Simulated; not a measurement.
# Charge state 0 of V_F-V_Mg in MgF2 (P4_2/mnm), part 2 of 2

One charge state (0) of a complex in MgF2 (P4_2/mnm), run in a cell of 72 host atoms with 1 F and 1 Mg taken out.

Plane-wave PAW DFT, PBEsol; relaxation and single points of a defect supercell.

So far: Set-up; Relaxing the atoms, PBEsol.

## Step 3: Levels and charges at this geometry

Level of this step: plane-wave PAW DFT, PBEsol; single point of a neutral defect supercell on the structure relaxed with PBEsol; PAW set soft_1.

The relaxed structure is kept and the sampling changed to a 2×2×2 shifted mesh. This run also reports how far each state near the gap is spread, and the spin density at the nuclei.

The sampling is now a 2×2×2 shifted mesh.

Contents of q0_M1.point/input.yaml:

```yaml
crystal:
  checkpoint: "../q0_M1.relax.run"
  host: checkpoint
basis:
  ecutwfc: 420
  xc_grid: 2
hamiltonian:
  xc: pbesol
  pseudopotentials: { kind: paw, paw: { folder: soft_1 }, xc_functional: pbe }
kpoints:
  mp_grid: { grid: [2, 2, 2], shift: [0.5, 0.5, 0.5] }
magnetization:
  spin_polarized: true
  initial_magnetization: 1
  spin_locking: { lock_magnetization: hard }
scf:
  occupations: { method: fermi_dirac, width: 0.01 }
  max_iter: 60
output:
  forces: true
  eigenvalues: true
  charged_corrections:
    epsilon: [2.03, 2.03, 2.06]
    static_epsilon: [5.73, 5.73, 4.84]
    defect_position: [0.325866, 0.674134, 0.5]
  eigenstates: { localisation: true }
  populations: true
  efg: {}
checkpoint:
  read: "../q0_M1.relax.run"
  write: "../q0_M1.point.run"
  compress: false
  write_wavefunctions: false
  write_every: 100000
```

Run with:

```sh
> dft run input.yaml --threads 8 --pin off --max-ram 15073MiB --backend cpu --events-out ev --progress --plain --runs-dir out
```

Numbers of over 12 decimals in the logs are rounded to 6 here.

Log:

```text
[...]
crystal.checkpoint: the structure is that of <dir>, a `relax` run, at its step 4: its result, under pbesol at a charge of 0 e; 70 atoms read, 0 with a starting moment; crystal.structure_sha256 for this input is
[...]
Crystal: 70 atoms, lattice volume = 791.292 Å³
Basis set: ecut = 420 eV, 15483 PW (Γ), exchange–correlation on 128×128×128 points (8 copies of the dense FFT grid, shifted against one another)
Bands: 350, of which v1, the nominal top of the filled ones, is band 280 counted from 1 (279 counted from 0)
Symmetry: 1 space group operations
[...]
k-points: 4 of 8 (time reversal used)
[...]
Stability of the state it starts from, as read at its close in the collinear treatment: not read negative (Ritz values of 1 − χ₀K, real part plus size of imaginary part, from 0.95 to 1.1, by its mixing steps under no symmetry); [...]
Starting moments: Σ|m| = 1 μB on 70 of 70 sites; this step starts from the density that it was given
[...]
iter 1 solved again at ethr=2.46e-6 eV; its pass at ethr=3.10e-3 eV (dr2=1.37e-2 eV) is discarded
[...]
SCF iter  16: F=-81707.683024 eV  HF=-81707.683024 eV  |F-HF|=1.69e-9  |Δ(HF+E_count)|=  3.20e-10  Δρ=5.16e-7 (↑9.53e-8 ↓5.16e-7)  dr2=2.40e-9  dr2_m=4.78e-10  M=1.000 μB ∫|m|=1.067 μB  ethr=3.28e-12  ⟨swp⟩=2.0  Hψ=3996  notcnv=0
SCF 1 converged in 16 iterations: F = -81707.683024 eV  dr2 = 2.40e-9
[...]
SCF converged after 16 iterations
[...]
Magnetization: 1.0000 μB (280.0000 up, 279.0000 down)
Absolute magnetization: 1.0672 μB (∫|ρ↑−ρ↓|, with the PAW one-centre terms)
[...]
Per-site moments (μB) at R_I (Å): [(-1.6157327869053587e-5, 0.816568), (-3.918106405046882e-5, 0.819456), (0.00110336, 0.818863), [... 67 left out ...]
Free energy (F): -81707.683024 eV
[...]
Internal energy: -81707.676118 eV  (E = F + TS)
E sigma→0 (E₀):  -81707.679571 eV
Entropy (-TS):   -0.006905 eV (-0.099 meV/atom)
Fermi energy:    2.074053 (↑ 5.416145, ↓ 2.074053) eV
[...]
--- Forces (eV/Å), atoms counted from 1 ---
  atom   1  Mg     0.01432464    -0.00624010     0.00520752
  atom   2  Mg     0.00430677    -0.00808628     0.00237660
  [... 16 atoms left out ...]
  atom  19  Mg    -0.00856593     0.00868848     0.01952786
  [... 6 atoms left out ...]
  atom  26  F      0.00045203    -0.00034917    -0.00496943
  atom  27  F      0.00065663    -0.01102471    -0.01528357
  atom  28  F     -0.02612259     0.02859401    -0.00554078
  atom  29  Mg    -0.00733839     0.00222523    -0.01995130
  [... 1 atom left out ...]
  atom  31  F      0.01832864     0.01319418     0.00363392
  atom  32  F      0.00764470    -0.00599644     0.01667713
  atom  33  F     -0.00403419     0.00076129    -0.00077030
  [... 26 atoms left out ...]
  atom  60  Mg    -0.00364307    -0.00293272     0.01103274
  [... 5 atoms left out ...]
  atom  66  Mg    -0.00677222     0.00580539    -0.01002754
  [... 4 atoms left out ...]
  max |Σ_I F_I| component: 1.01e-5 eV/Å
--- PAW observables at the nuclei: V_zz in 10²¹ V/m², potentials from the cell's mean, atoms counted from 1 ---
  [... 36 lines on atoms farther from the defect left out ...]
  atom  19  Mg V_zz =    +0.593611   η = 0.5983   by run symmetry: allowed
            electrostatic potential = -1100.258341 V   contact ρ = 7790.596120 e/Å³   contact ρ_s (e/Å³): all electrons -0.028742, valence -0.028281
  [... 12 lines on atoms farther from the defect left out ...]
  atom  26  F  V_zz =    -5.640662   η = 0.6861   by run symmetry: allowed
[...]
atom  27  F  V_zz =    -5.588036   η = 0.6800   by run symmetry: allowed
[...]
atom  28  F  V_zz =    +7.386330   η = 0.5513   by run symmetry: allowed
[...]
atom  29  Mg V_zz =    +0.595596   η = 0.5997   by run symmetry: allowed
[...]
atom  31  F  V_zz =    -5.675927   η = 0.7028   by run symmetry: allowed
[...]
atom  32  F  V_zz =    -4.803297   η = 0.3928   by run symmetry: allowed
[...]
atom  33  F  V_zz =    -5.710808   η = 0.7018   by run symmetry: allowed
[...]
atom  60  Mg V_zz =    +2.124502   η = 0.0948   by run symmetry: allowed
[...]
atom  66  Mg V_zz =    +2.119016   η = 0.0908   by run symmetry: allowed
[...]
--- Band table (eV; the first three rows and the last of 8) ---
[...]
[... further k-points left out ...]
--- Löwdin populations: 70 sites ---
  site symbol       q [e]    m [muB]
     0     Mg      8.3446    -0.0002
     1     Mg      8.3438    -0.0001
  [... 16 atoms left out ...]
    18     Mg      8.3388    -0.0013
  [... 6 atoms left out ...]
    25      F      7.6680     0.1604
    26      F      7.6692     0.1587
    27      F      7.6236     0.2033
    28     Mg      8.3388    -0.0013
  [... 1 atom left out ...]
    30      F      7.6673     0.1611
    31      F      7.7699     0.0081
    32      F      7.6667     0.1620
  [... 26 atoms left out ...]
    59     Mg      8.3261    -0.0002
  [... 5 atoms left out ...]
    65     Mg      8.3262    -0.0002
  [... 4 atoms left out ...]
  spilling = 0.004241 (of n_electrons = 559.000000)
```

Wall time 2 min (8 threads of Arm Neoverse V2, shared host); peak memory 8.8 GiB; 15 min of CPU time.

Under PBEsol at a 2×2×2 shifted mesh the largest force component on this structure is 0.03 eV/Å.

From eigenstates.tsv, first k-point; energies on the run's zero. The participation number counts the atoms that a state is spread over, of 70; bands count from 0.

```
spin  band  energy (eV)  occupation  participation  largest share on  share
down   273        1.769        1.00            9.2               F26   0.16
down   274        1.871        1.00            7.7               F31   0.21
down   275        1.903        1.00            6.6               F26   0.23
down   276        1.915        1.00            7.3               F31   0.21
down   277        1.984        1.00            8.4               F28   0.18
down   278        2.050        0.92            6.5               F26   0.20
down   279        2.093        0.13            7.2               F28   0.22
down   280        9.012        0.00           28.0              Mg60   0.10
down   281        9.934        0.00           39.4              Mg60   0.08
down   282       10.570        0.00           55.4               F44   0.03
down   283       10.657        0.00           57.5               F16   0.03
  up   274        1.654        1.00            9.0               F26   0.19
  up   275        1.661        1.00            9.3               F33   0.18
  up   276        1.690        1.00           12.5               F26   0.15
  up   277        1.724        1.00           12.5               F27   0.16
  up   278        1.795        1.00           10.4               F33   0.17
  up   279        1.817        1.00           10.0               F27   0.18
  up   280        9.007        0.00           28.1              Mg60   0.10
  up   281        9.928        0.00           39.5              Mg60   0.08
  up   282       10.563        0.00           55.4               F44   0.03
  up   283       10.650        0.00           57.5               F16   0.03
  up   284       11.145        0.00           48.3               F50   0.04
```

Valence electrons by atom (Löwdin), nearest atoms first, with the excess over far atoms of the same element, which can also hold differences between inequivalent host sites (the log counts sites from 0):

```
atom  distance from the centre (Å)  electrons  excess
 F31                          2.35      7.667  -0.108
 F26                          2.36      7.668  -0.107
 F27                          2.36      7.669  -0.106
 F33                          2.36      7.667  -0.108
Mg66                          2.92      8.326  -0.018
Mg60                          2.93      8.326  -0.018
 F28                          2.99      7.624  -0.151
Mg29                          3.19      8.339  -0.006
```

The largest moments in the atoms' spheres: F28 0.18, F33 0.14, F31 0.14, F26 0.14, F27 0.14, F18 0.02 μB.

Contact couplings A = (2/3) μ0 ge μB gN μN ρs / (2S h), for each element's most abundant magnetic isotope:

```
atom  isotope  distance from the centre (Å)  contact spin density (e/Å³)  A (MHz)
 F31      19F                          2.35                       0.0393     24.5
 F27      19F                          2.36                       0.0388     24.2
 F33      19F                          2.36                       0.0387     24.2
 F26      19F                          2.36                       0.0384     24.0
 F28      19F                          2.99                       0.0290     18.1
 F18      19F                          4.54                      0.00855      5.3
 F58      19F                          4.53                      0.00818      5.1
 F70      19F                          4.53                      0.00812      5.1
  F6      19F                          4.54                      0.00766      4.8
 F44      19F                          5.57                     -0.00465     -2.9
```

From the caveats of place-levels on the PBEsol run of this state at a 2×2×2 shifted mesh, each cut to its opening words:

- charge 0 (1 μB): the far atoms show a dipole or second moment of the defect's charge, for which the correction takes or leaves out 0.106 eV: further moments aren't read, and [...]
- charge 0 (1 μB): its displacements don't fall off away from the defect: farther atoms stand 0.04 Å off the host's places

## Step 4: Outcome

```json
{"charge": "0", "total moment": "1.00 μB, locked in the input", "energy gained in the first finished relaxation of this state as set up": "1.43 eV, from the randomly displaced start", "largest displacement from the ideal sites": "0.19 Å", "atoms nearest to the centre": "F 2.35, F 2.36, F 2.36, F 2.36, Mg 2.92, Mg 2.93 Å", "states at the filling edge": "filled in part", "largest moment in an atom's sphere": "0.18 μB on F28"}
```

At charge 0 the cell relaxes by 1.43 eV from its start (a figure that depends in part on that start) in its first finished relaxation; after the last one (PBEsol) atoms stand up to 0.19 Å from the ideal sites. place-levels (PBEsol) holds charge 0 at 1 μB, and puts (+1/0) at 0.00 eV (with band filling) and (0/−1) at 1.00 eV above the valence top, with a gap of 6.89 eV. The energy fell by 1.430 eV from the randomly displaced start; against the sites as typed, F33 ends farthest off, by 0.19 Å, once the mean shift is taken out. Under PBEsol at a 2×2×2 shifted mesh, some levels at the filling edge are filled in part, under a smearing of 0.01 eV. Limits: PBEsol makes the gap too small and tends to spread out bound carriers.

[Logs are printed without paths, hosts, clocks, repeated set-up lines and the standing remarks that a program may print on its own settings, such as how far it seeks lower states.]

[Hosts, paths, dates, database ids (printed as entryN), source tags and the programs' standing remarks are cut or masked in the printed files.]

[A defect's name tells the site on which it was built; relaxed atoms can leave that site.]

[For some hosts the program warned that the k-mesh of the response run may be too coarse for force constants and the static dielectric constant; such warnings are not shown here.]
